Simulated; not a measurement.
# Mo_Si (+2) in a 72-atom cell of SiO2 (P3_121)

Wanted: the geometry of Mo_Si at charge +2 in SiO2 (P3_121), and the states that it brings. We take a cell of 72 host atoms with 1 Si taken out and 1 Mo put in.

Program: an electronic-structure code. Level of theory: plane-wave PAW DFT, r2SCAN; relaxation and single points of a defect supercell at fixed charge in a uniform background. Results are calculated unless marked as measured.

## 1. Starting point

The cell holds 72 atoms: 23 Si, 48 O and 1 Mo. Cell: a = 9.842 Å, b = 9.842 Å, c = 10.833 Å, α = 90.0°, β = 90.0°, γ = 120.0°. It derives from SiO2 (space group P3_121). Nearest the centre at fractional (0.266, 0.266, 0.500): Mo10 at 0.00 Å, O9 at 1.61 Å, O14 at 1.61 Å, O16 at 1.62 Å, O4 at 1.62 Å, Si30 at 3.06 Å, Si38 at 3.06 Å, Si12 at 3.06 Å. The cell carries charge +2.

The host's dielectric constants go in as inputs: (2.49, 2.49, 2.52) for the electrons alone, (4.64, 4.64, 4.86) with the ions, computed on the host (DFPT, PBEsol, on the r2SCAN cell), and a cell off the functional's own equilibrium shifts the ionic part.

The cell's shortest repeat is 9.8 Å.

## 2. Geometry, r2SCAN

Random displacements of about 0.05 Å break the site symmetry at the start, so that the relaxation can reach a distorted minimum if there is one. Forces are taken at one point at (¼, ¼, ¼). The cell holds 2 electrons fewer than the neutral one, with a uniform background that keeps it neutral on the whole.

qp2.relax/input.yaml reads:

```yaml
crystal:
  lattice:
    - [9.84220413, 0.0, 0.0]
    - [-4.92110207, 8.52359881, 0.0]
    - [0.0, 0.0, 10.83306953]
  atoms:
    - { symbol: Si, position: [0.26551436, 0.26551436, 0.0] }
    - { symbol: Si, position: [0.0, 0.23448564, 0.33333333] }
    - { symbol: Si, position: [0.23448564, 0.0, 0.16666667] }
    - { symbol: O, position: [0.13451903, 0.2066065, 0.39229212] }
    - { symbol: O, position: [0.2933935, 0.42791253, 0.05895878] }
    - { symbol: O, position: [0.07208747, 0.36548097, 0.22562545] }
    - { symbol: O, position: [0.2066065, 0.13451903, 0.10770788] }
    - { symbol: O, position: [0.36548097, 0.07208747, 0.27437455] }
    - { symbol: O, position: [0.42791253, 0.2933935, 0.44104122] }
    - { symbol: Mo, position: [0.26551436, 0.26551436, 0.5] }
    - { symbol: Si, position: [0.0, 0.23448564, 0.83333333] }
    - { symbol: Si, position: [0.23448564, 0.0, 0.66666667] }
    - { symbol: O, position: [0.13451903, 0.2066065, 0.89229212] }
    - { symbol: O, position: [0.2933935, 0.42791253, 0.55895878] }
    - { symbol: O, position: [0.07208747, 0.36548097, 0.72562545] }
    - { symbol: O, position: [0.2066065, 0.13451903, 0.60770788] }
    - { symbol: O, position: [0.36548097, 0.07208747, 0.77437455] }
    - { symbol: O, position: [0.42791253, 0.2933935, 0.94104122] }
    - { symbol: Si, position: [0.26551436, 0.76551436, 0.0] }
    - { symbol: Si, position: [0.0, 0.73448564, 0.33333333] }
    - { symbol: Si, position: [0.23448564, 0.5, 0.16666667] }
    - { symbol: O, position: [0.13451903, 0.7066065, 0.39229212] }
    - { symbol: O, position: [0.2933935, 0.92791253, 0.05895878] }
    - { symbol: O, position: [0.07208747, 0.86548097, 0.22562545] }
    - { symbol: O, position: [0.2066065, 0.63451903, 0.10770788] }
    - { symbol: O, position: [0.36548097, 0.57208747, 0.27437455] }
    - { symbol: O, position: [0.42791253, 0.7933935, 0.44104122] }
    - { symbol: Si, position: [0.26551436, 0.76551436, 0.5] }
    - { symbol: Si, position: [0.0, 0.73448564, 0.83333333] }
    - { symbol: Si, position: [0.23448564, 0.5, 0.66666667] }
    - { symbol: O, position: [0.13451903, 0.7066065, 0.89229212] }
    - { symbol: O, position: [0.2933935, 0.92791253, 0.55895878] }
    - { symbol: O, position: [0.07208747, 0.86548097, 0.72562545] }
    - { symbol: O, position: [0.2066065, 0.63451903, 0.60770788] }
    - { symbol: O, position: [0.36548097, 0.57208747, 0.77437455] }
    - { symbol: O, position: [0.42791253, 0.7933935, 0.94104122] }
    - { symbol: Si, position: [0.76551436, 0.26551436, 0.0] }
    - { symbol: Si, position: [0.5, 0.23448564, 0.33333333] }
    - { symbol: Si, position: [0.73448564, 0.0, 0.16666667] }
    - { symbol: O, position: [0.63451903, 0.2066065, 0.39229212] }
    - { symbol: O, position: [0.7933935, 0.42791253, 0.05895878] }
    - { symbol: O, position: [0.57208747, 0.36548097, 0.22562545] }
    - { symbol: O, position: [0.7066065, 0.13451903, 0.10770788] }
    - { symbol: O, position: [0.86548097, 0.07208747, 0.27437455] }
    - { symbol: O, position: [0.92791253, 0.2933935, 0.44104122] }
    - { symbol: Si, position: [0.76551436, 0.26551436, 0.5] }
    - { symbol: Si, position: [0.5, 0.23448564, 0.83333333] }
    - { symbol: Si, position: [0.73448564, 0.0, 0.66666667] }
    - { symbol: O, position: [0.63451903, 0.2066065, 0.89229212] }
    - { symbol: O, position: [0.7933935, 0.42791253, 0.55895878] }
    - { symbol: O, position: [0.57208747, 0.36548097, 0.72562545] }
    - { symbol: O, position: [0.7066065, 0.13451903, 0.60770788] }
    - { symbol: O, position: [0.86548097, 0.07208747, 0.77437455] }
    - { symbol: O, position: [0.92791253, 0.2933935, 0.94104122] }
    - { symbol: Si, position: [0.76551436, 0.76551436, 0.0] }
    - { symbol: Si, position: [0.5, 0.73448564, 0.33333333] }
    - { symbol: Si, position: [0.73448564, 0.5, 0.16666667] }
    - { symbol: O, position: [0.63451903, 0.7066065, 0.39229212] }
    - { symbol: O, position: [0.7933935, 0.92791253, 0.05895878] }
    - { symbol: O, position: [0.57208747, 0.86548097, 0.22562545] }
    - { symbol: O, position: [0.7066065, 0.63451903, 0.10770788] }
    - { symbol: O, position: [0.86548097, 0.57208747, 0.27437455] }
    - { symbol: O, position: [0.92791253, 0.7933935, 0.44104122] }
    - { symbol: Si, position: [0.76551436, 0.76551436, 0.5] }
    - { symbol: Si, position: [0.5, 0.73448564, 0.83333333] }
    - { symbol: Si, position: [0.73448564, 0.5, 0.66666667] }
    - { symbol: O, position: [0.63451903, 0.7066065, 0.89229212] }
    - { symbol: O, position: [0.7933935, 0.92791253, 0.55895878] }
    - { symbol: O, position: [0.57208747, 0.86548097, 0.72562545] }
    - { symbol: O, position: [0.7066065, 0.63451903, 0.60770788] }
    - { symbol: O, position: [0.86548097, 0.57208747, 0.77437455] }
    - { symbol: O, position: [0.92791253, 0.7933935, 0.94104122] }
  host:
    repeats: [2, 2, 2]
    atoms:
      - { symbol: Si, position: [0.53102872, 0.53102872, 0.0] }
      - { symbol: Si, position: [0.0, 0.46897128, 0.66666667] }
      # ... 7 more atoms of the perfect host
total_charge: 2
basis:
  ecutwfc: 500
  xc_grid: 2
hamiltonian:
  xc: r2scan
  pseudopotentials: { kind: paw, paw: { folder: soft_1 } }
kpoints:
  mp_grid: { grid: [1, 1, 1], shift: [0.25, 0.25, 0.25] }
scf:
  occupations: { method: fixed }
  max_iter: 60
output:
  forces: true
  charged_corrections:
    epsilon: [2.49, 2.49, 2.52]
    static_epsilon: [4.64, 4.64, 4.86]
    defect_position: [0.265514, 0.265514, 0.5]
relax:
  f_tol: 0.02
  max_steps: 80
  random_displacement: { amplitude: 0.05, seed: 4976 }
checkpoint:
  write: "../qp2.relax.run"
  compress: false
  write_wavefunctions: true
  write_every: 100000
```

Command:

```bash
$ dft run input.yaml --threads 4 --pin off --max-ram 15073MiB --backend cpu --events-out ev --progress --plain --runs-dir out
```

Numbers of over 12 decimals in the logs are rounded to 6 here.

Output:

```text
[... repeated set-up lines and file paths are left out, and long positions are rounded to six places ...]
Engine: dft, x86_64-unknown-linux-gnu
Pseudopotentials: kind: paw
Pseudopotential: Si, paw, valence charge 4, recommended cutoff 500 eV (meta_gga), soft_1/Si.paw
Pseudopotential: O, paw, valence charge 6, recommended cutoff 500 eV (meta_gga), soft_1/O.paw
Pseudopotential: Mo, paw, valence charge 14, recommended cutoff 500 eV (meta_gga), soft_1/Mo.paw
Functional definition: r2SCAN
  parameter k0 = 0.174
  parameter k1 = 0.065
  parameter a1 = 4.9479
  exchange = r2scan_x(k0 = k0, k1 = k1, a1 = a1)
  correlation = r2scan_c
Crystal: 72 atoms, lattice volume = 908.797 Å³
Basis set: ecut = 500 eV, 23025 PW (Γ), exchange–correlation on 144×144×160 points (8 copies of the dense FFT grid, shifted against one another)
Bands: 268, of which v1, the nominal top of the filled ones, is band 196 counted from 1 (195 counted from 0)
Symmetry: 1 space group operations
k-points: 1
Non-local potential: Si, projectors of the file, l = 0: 2, l = 1: 2, l = 2: 1
Non-local potential: O, projectors of the file, l = 0: 2, l = 1: 2, l = 2: 1
Non-local potential: Mo, projectors of the file, l = 0: 3, l = 1: 2, l = 2: 2, l = 3: 1
PAW form: soft (Blöchl's): semilocal exchange-correlation on the pseudo side does not see the compensation charge
PAW frozen core: Si, regenerated for the run's functional (the file was generated under x = pbe(κ = 0.804, μ = 0.219515), c = pbe(β = 0.066725))
PAW frozen core: O, regenerated for the run's functional (the file was generated under x = pbe(κ = 0.804, μ = 0.219515), c = pbe(β = 0.066725))
PAW frozen core: Mo, regenerated for the run's functional (the file was generated under x = pbe(κ = 0.804, μ = 0.219515), c = pbe(β = 0.066725))
PAW one-centre angular grid: Si, 302 points (default); XC on 160 Gauss nodes
PAW one-centre angular grid: O, 302 points (default); XC on 160 Gauss nodes
PAW one-centre angular grid: Mo, 590 points (default); XC on 160 Gauss nodes
Initial density: superposition of atomic densities (chi_scale 0.1, normalization cell, long waves kept (reshape's long-wave potential 0.21 eV rms))
Initial wavefunctions: pseudopotential atomic-orbital guess
Functional: x = r2scan, c = r2scan; τ floored in thin density (d = 2e-4 eV/Å³)
SCF iter   1: F=—  HF=-47086.943782 eV  |F-HF|=—  |Δ(HF+E_count)|=         —  Δρ=1.42e-1  dr2=1.67e2  dr2_τ=1.80e1  ethr=3.10e-3  ⟨swp⟩=6.0  Hψ=1013  notcnv=0  defer=70
preconditioner: auto → Resta (q_TF=auto, 2.372 Å⁻¹)  ε∞=2.6  [insulator: Δε(μ)=5.629 eV  Ē_g=19.108 eV  n_scr=212 (ndim 8)  ℏωp=24.1 eV  f_vac=0.005  ε∞_Penn≈2.6]
SCF iter   2: F=—  HF=-47045.846835 eV  |F-HF|=—  |Δ(HF+E_count)|=    4.11e1  Δρ=4.67e-2  dr2=1.08e1  dr2_τ=3.92e0  ethr=3.10e-3  ⟨swp⟩=3.0  Hψ=622  notcnv=0  defer=70
SCF iter   3: F=—  HF=-47048.585177 eV  |F-HF|=—  |Δ(HF+E_count)|=    2.74e0  Δρ=2.43e-2  dr2=3.32e0  dr2_τ=3.20e-1  ethr=2.76e-3  ⟨swp⟩=3.0  Hψ=427  notcnv=0  defer=70
SCF iter   4: F=—  HF=-47049.125880 eV  |F-HF|=—  |Δ(HF+E_count)|=   5.41e-1  Δρ=1.19e-2  dr2=1.37e0  dr2_τ=2.42e-1  ethr=8.46e-4  ⟨swp⟩=3.0  Hψ=401  notcnv=0  defer=70
SCF iter   5: F=—  HF=-47048.913847 eV  |F-HF|=—  |Δ(HF+E_count)|=   2.12e-1  Δρ=1.81e-3  dr2=2.02e-2  dr2_τ=2.50e-3  ethr=3.50e-4  ⟨swp⟩=3.0  Hψ=401  notcnv=0  defer=70
SCF iter   6: F=—  HF=-47048.926235 eV  |F-HF|=—  |Δ(HF+E_count)|=   1.24e-2  Δρ=1.10e-3  dr2=9.49e-3  dr2_τ=1.13e-3  ethr=5.14e-6  ⟨swp⟩=3.0  Hψ=472  notcnv=0  defer=70
SCF iter   7: F=—  HF=-47048.926765 eV  |F-HF|=—  |Δ(HF+E_count)|=   5.30e-4  Δρ=2.03e-4  dr2=3.75e-4  dr2_τ=5.35e-5  ethr=2.42e-6  ⟨swp⟩=3.0  Hψ=397  notcnv=0  defer=70
SCF iter   8: F=—  HF=-47048.926979 eV  |F-HF|=—  |Δ(HF+E_count)|=   2.15e-4  Δρ=7.06e-5  dr2=3.17e-5  dr2_τ=4.50e-6  ethr=9.57e-8  ⟨swp⟩=2.0  Hψ=393  notcnv=0  defer=70
SCF iter   9: F=-47048.927003 eV  HF=-47048.927003 eV  |F-HF|=4.68e-7  |Δ(HF+E_count)|=   2.37e-5  Δρ=2.88e-5  dr2=5.59e-6  dr2_τ=8.02e-7  ethr=2.55e-9  ⟨swp⟩=5.0  Hψ=882  notcnv=0
SCF 1 converged in 9 iterations: F = -47048.927003 eV  dr2 = 5.59e-6
  greatest PAW one-centre occupation: 1.000 electrons in one spin orbital (limit 2), on the Mo atom at site 9 (counted from 0), in its partial waves of l = 0
relax step   1: F+E_penalty+E_count = -47048.92700335 eV  Δ(F+E_penalty+E_count) = +0.000e0 eV  max|allowed force component| = 9.372e0 eV/Å  Δτ_max = 0.0000 Å  (9 SCF iters, dr2 threshold 1.00e-5 eV, accepted)
[... the SCF cycles and remarks between the steps are left out from here to the last step ...]
relax step   2: F+E_penalty+E_count = -47053.94694408 eV  Δ(F+E_penalty+E_count) = -5.020e0 eV  max|allowed force component| = 3.830e0 eV/Å  Δτ_max = 0.1473 Å  (7 SCF iters, dr2 threshold 1.00e-4 eV, accepted)
relax step   3: F+E_penalty+E_count = -47055.66120975 eV  Δ(F+E_penalty+E_count) = -1.714e0 eV  max|allowed force component| = 1.229e0 eV/Å  Δτ_max = 0.1910 Å  (8 SCF iters, dr2 threshold 1.00e-4 eV, accepted)
relax step   4: F+E_penalty+E_count = -47055.98008454 eV  Δ(F+E_penalty+E_count) = -3.189e-1 eV  max|allowed force component| = 2.399e-1 eV/Å  Δτ_max = 0.1132 Å  (7 SCF iters, dr2 threshold 1.00e-4 eV, accepted)
relax step   5: F+E_penalty+E_count = -47055.99231091 eV  Δ(F+E_penalty+E_count) = -1.223e-2 eV  max|allowed force component| = 6.409e-2 eV/Å  Δτ_max = 0.0169 Å  (7 SCF iters, dr2 threshold 3.60e-6 eV, accepted)
SCF iter   1: F=—  HF=-47055.983654 eV  |F-HF|=—  |Δ(HF+E_count)|=         —  Δρ=1.29e-3  dr2=1.07e-2  dr2_τ=1.41e-1  ethr=3.37e-5  ⟨swp⟩=5.0  Hψ=532  notcnv=0  defer=70
SCF iter   2: F=—  HF=-47055.995241 eV  |F-HF|=—  |Δ(HF+E_count)|=   1.16e-2  Δρ=7.72e-4  dr2=4.08e-3  dr2_τ=1.82e-4  ethr=2.73e-6  ⟨swp⟩=2.0  Hψ=474  notcnv=0  defer=70
SCF iter   3: F=—  HF=-47055.994528 eV  |F-HF|=—  |Δ(HF+E_count)|=   7.12e-4  Δρ=4.13e-4  dr2=1.19e-3  dr2_τ=1.68e-4  ethr=1.04e-6  ⟨swp⟩=2.0  Hψ=395  notcnv=0  defer=70
SCF iter   4: F=—  HF=-47055.994374 eV  |F-HF|=—  |Δ(HF+E_count)|=   1.54e-4  Δρ=1.47e-4  dr2=1.03e-4  dr2_τ=1.36e-5  ethr=3.03e-7  ⟨swp⟩=2.0  Hψ=395  notcnv=0  defer=70
SCF iter   5: F=—  HF=-47055.994368 eV  |F-HF|=—  |Δ(HF+E_count)|=   6.05e-6  Δρ=5.63e-5  dr2=1.99e-5  dr2_τ=2.11e-6  ethr=2.63e-8  ⟨swp⟩=2.0  Hψ=345  notcnv=0  defer=67
SCF iter   6: F=—  HF=-47055.995152 eV  |F-HF|=—  |Δ(HF+E_count)|=   7.84e-4  Δρ=3.55e-5  dr2=9.83e-6  dr2_τ=1.14e-6  ethr=5.07e-9  ⟨swp⟩=2.0  Hψ=396  notcnv=0  defer=67
SCF iter   7: F=—  HF=-47055.995150 eV  |F-HF|=—  |Δ(HF+E_count)|=   1.75e-6  Δρ=1.38e-5  dr2=1.45e-6  dr2_τ=1.42e-7  ethr=2.51e-9  ⟨swp⟩=2.0  Hψ=313  notcnv=0  defer=67
SCF iter   8: F=—  HF=-47055.995150 eV  |F-HF|=—  |Δ(HF+E_count)|=   3.41e-7  Δρ=4.47e-6  dr2=1.32e-7  dr2_τ=9.69e-9  ethr=3.70e-10  ⟨swp⟩=2.0  Hψ=320  notcnv=0  defer=67
SCF iter   9: F=-47055.995150 eV  HF=-47055.995150 eV  |F-HF|=1.35e-8  |Δ(HF+E_count)|=   1.96e-8  Δρ=2.08e-6  dr2=3.00e-8  dr2_τ=3.20e-9  ethr=2.55e-11  ⟨swp⟩=4.0  Hψ=808  notcnv=0
SCF 6 converged in 9 iterations: F = -47055.995150 eV  dr2 = 3.00e-8
relax step   6: F+E_penalty+E_count = -47055.99514980 eV  Δ(F+E_penalty+E_count) = -2.839e-3 eV  max|allowed force component| = 1.544e-2 eV/Å  Δτ_max = 0.0155 Å  (9 SCF iters, accepted)
NSCF: frozen V_eff on 1 k-points
the band table was solved once a step of the walk had ended and its energy, with any forces and stress, was formed, with the checks that follow a solve (1457 applications of the Hamiltonian). They found nothing against the state; [...]
iter 1 solved again at ethr=7.70e-12 eV; its pass at ethr=3.10e-3 eV (dr2=3.02e-8 eV) is discarded
SCF iter   1: F=—  HF=-47055.995150 eV  |F-HF|=—  |Δ(HF+E_count)|=         —  Δρ=2.07e-6  dr2=3.00e-8  dr2_τ=3.20e-9  ethr=7.70e-12  ⟨swp⟩=1.0  Hψ=747  notcnv=0
SCF iter   2: F=-47055.995150 eV  HF=-47055.995150 eV  |F-HF|=1.14e-9  |Δ(HF+E_count)|=  1.96e-10  Δρ=8.09e-7  dr2=4.85e-9  dr2_τ=8.88e-10  ethr=7.65e-12  ⟨swp⟩=4.0  Hψ=707  notcnv=0
SCF 7 converged in 2 iterations: F = -47055.995150 eV  dr2 = 4.85e-9
NSCF: frozen V_eff on 1 k-points
the band table was solved once a step of the walk had ended and its energy, with any forces and stress, was formed, with the checks that follow a solve (951 applications of the Hamiltonian). They found nothing against the state; [...]
SCF converged after 2 iterations
Free energy (F): -47055.995150 eV
Harris-Foulkes:  -47055.995150 eV  (|F-HF|=1.14e-9)
Internal energy: -47055.995150 eV  (E = F + TS)
E sigma→0 (E₀):  -47055.995150 eV
Fermi energy:    2.377152 eV
--- Per-component energies (eV) ---
  E_band       = -2201.015360
  E_kinetic    = 9735.417483
  E_local      = -25053.062680  (includes V_loc(G=0)·N_el)
  E_nonlocal   = 3107.275284
  E_hartree    = 9205.778616
  E_xc         = -4817.186971
  E_vxc        = -6385.239692  (∫ρ·V_xc dr)
  E_paw        = -23105.503114  (= ΣΔE_a)
  E_vpaw       = -2418.440636  (= ΣTr[D̂ρ^β])
  E_aug_tail   = 0.013538  (compensation charges beyond the density's cutoff)
  E_vtau       = 401.464193  (kinetic-family band-sum trace: ∫τ·v_τ [+ j·A + Jᵃ·Aᵃ] dr)
  E_ewald      = -16125.214971
  E_core_change = -3.512336  (= ΣΔE_core)
  E_smearing   = -0.000000  (= −TS)
  E_closure    = 0.000000  (closes the sum)
  E_deformation_potential = 24.137412  (in the stress; not in F)
  Σ components = -47055.995150   (vs F -47055.995150, Δ=0.00e0)
--- Forces (eV/Å), atoms counted from 1 ---
  atom   1  Si    -0.00039656     0.00120840     0.00209777
  atom   2  Si     0.01183742     0.00642511    -0.00590672
  [... 1 atom left out ...]
  atom   4  O     -0.00676235    -0.00408183    -0.01047583
  [... 4 atoms left out ...]
  atom   9  O      0.00276551     0.00375175    -0.00759975
  atom  10  Mo     0.00179093     0.00024192     0.00208519
  [... 1 atom left out ...]
  atom  12  Si    -0.00146300     0.01542441     0.00561565
  [... 1 atom left out ...]
  atom  14  O      0.00063800     0.00387762     0.00533198
  [... 1 atom left out ...]
  atom  16  O     -0.00079172    -0.00892486     0.00975763
  [... 13 atoms left out ...]
  atom  30  Si     0.00922024     0.01343763     0.00056919
  [... 1 atom left out ...]
  atom  32  O     -0.00213180     0.00085721    -0.00194649
  [... 5 atoms left out ...]
  atom  38  Si     0.00820946     0.01330047    -0.00295085
  [... 34 atoms left out ...]
  max |Σ_I F_I| component: 7.96e-4 eV/Å
--- Charged-cell corrections in eV (Makov–Payne, q = +2.000 e, ε = [4.640, 4.640, 4.860]) ---
  F (periodic)     = -47055.995150  (uncorrected; the corrections below are reported, never added to it)
  E_corr1          = +1.791898  (monopole, q²α_M/2ε̄L, of the cell on which ε is isotropic)
  F Makov-Payne    = -47054.203252  (F + E_corr1; no measured alignment; for a localised charge, not one spread in a band: unchecked)
  no potential alignment in this run, which stands beside a crystal: run the host's input off dft write-host-input, and read the two finished runs by dft place-levels (neither reads a slab, a wire or a sheet, whose cell leaves a vacuum)
--- Band table (eV) ---
  k-point 0: bands = ["-62.4286", "-35.9926", "-35.9666", "-35.9329", [... 260 left out ...] "15.0038", "15.0289", "15.0873", "15.1685"]
--- Relaxed structure (6 steps of the walk, 6 accepted, 0 SCFs on fresh bases) ---
  F+E_penalty+E_count = -47055.99514980 eV   max|allowed force component| = 1.544e-2 eV/Å
  atoms:
    - { symbol: Si, position: [0.270777, 0.270835, -5.367186978946668e-5] }
    - { symbol: Si, position: [-0.014970, 0.236873, 0.322856] }
    [... 1 atom left out ...]
    - { symbol: O, position: [0.128115, 0.206251, 0.384186] }
    [... 4 atoms left out ...]
    - { symbol: O, position: [0.448276, 0.300403, 0.433759] }
    - { symbol: Mo, position: [0.273429, 0.273403, 0.500068] }
    [... 1 atom left out ...]
    - { symbol: Si, position: [0.236988, -0.014985, 0.677232] }
    [... 1 atom left out ...]
    - { symbol: O, position: [0.300359, 0.448259, 0.566304] }
    [... 1 atom left out ...]
    - { symbol: O, position: [0.206404, 0.128173, 0.616002] }
    [... 13 atoms left out ...]
    - { symbol: Si, position: [0.225810, 0.514906, 0.681198] }
    [... 1 atom left out ...]
    - { symbol: O, position: [0.298194, 0.933206, 0.559010] }
    [... 5 atoms left out ...]
    - { symbol: Si, position: [0.514926, 0.225941, 0.318810] }
    [... 34 atoms left out ...]
```

Run time: 96 s. Hardware: 4 threads of Intel Xeon 6975P-C (Granite Rapids), shared host; peak memory 2.2 GiB.

Step by step:

```csv
step,energy less that of the first step (eV),largest force component (eV/Å)
1,0.0000,9.3719
2,-5.0199,3.8303
3,-6.7342,1.2289
4,-7.0531,0.2399
5,-7.0653,0.0641
6,-7.0681,0.0154
```

The atoms that moved most (Å, from the sites as typed, ahead of the random displacement, the mean shift of all atoms taken out):

```csv
atom,dx,dy,dz,length
Si38,0.188,-0.076,-0.157,0.257
Si30,-0.160,0.124,0.157,0.256
Si12,0.097,-0.131,0.114,0.199
Si2,-0.160,0.017,-0.114,0.197
O9,0.165,0.057,-0.079,0.191
O14,-0.033,0.170,0.079,0.191
O35,-0.093,0.061,0.089,0.143
O42,0.099,-0.049,-0.089,0.142
```

The largest force component ends at 0.0154 eV/Å, within the tolerance of 0.02 eV/Å. The energy fell by 7.07 eV, counted from the randomly displaced start.

Neighbours of Mo10 at the end:

```csv
atom,distance (Å)
O14,1.758
O9,1.758
O16,1.764
O4,1.764
Si38,3.291
Si30,3.291
Si12,3.294
Si2,3.294
```

(Part 1 of 2 ends here.)

[Logs are printed without paths, hosts, clocks, repeated set-up lines and the standing remarks that a program may print on its own settings, such as how far it seeks lower states.]

[Hosts, paths, dates, database ids (printed as entryN), source tags and the programs' standing remarks are cut or masked in the printed files.]

[A defect's name tells the site on which it was built; relaxed atoms can leave that site.]

[For some hosts the program warned that the k-mesh of the response run may be too coarse for force constants and the static dielectric constant; such warnings are not shown here.]
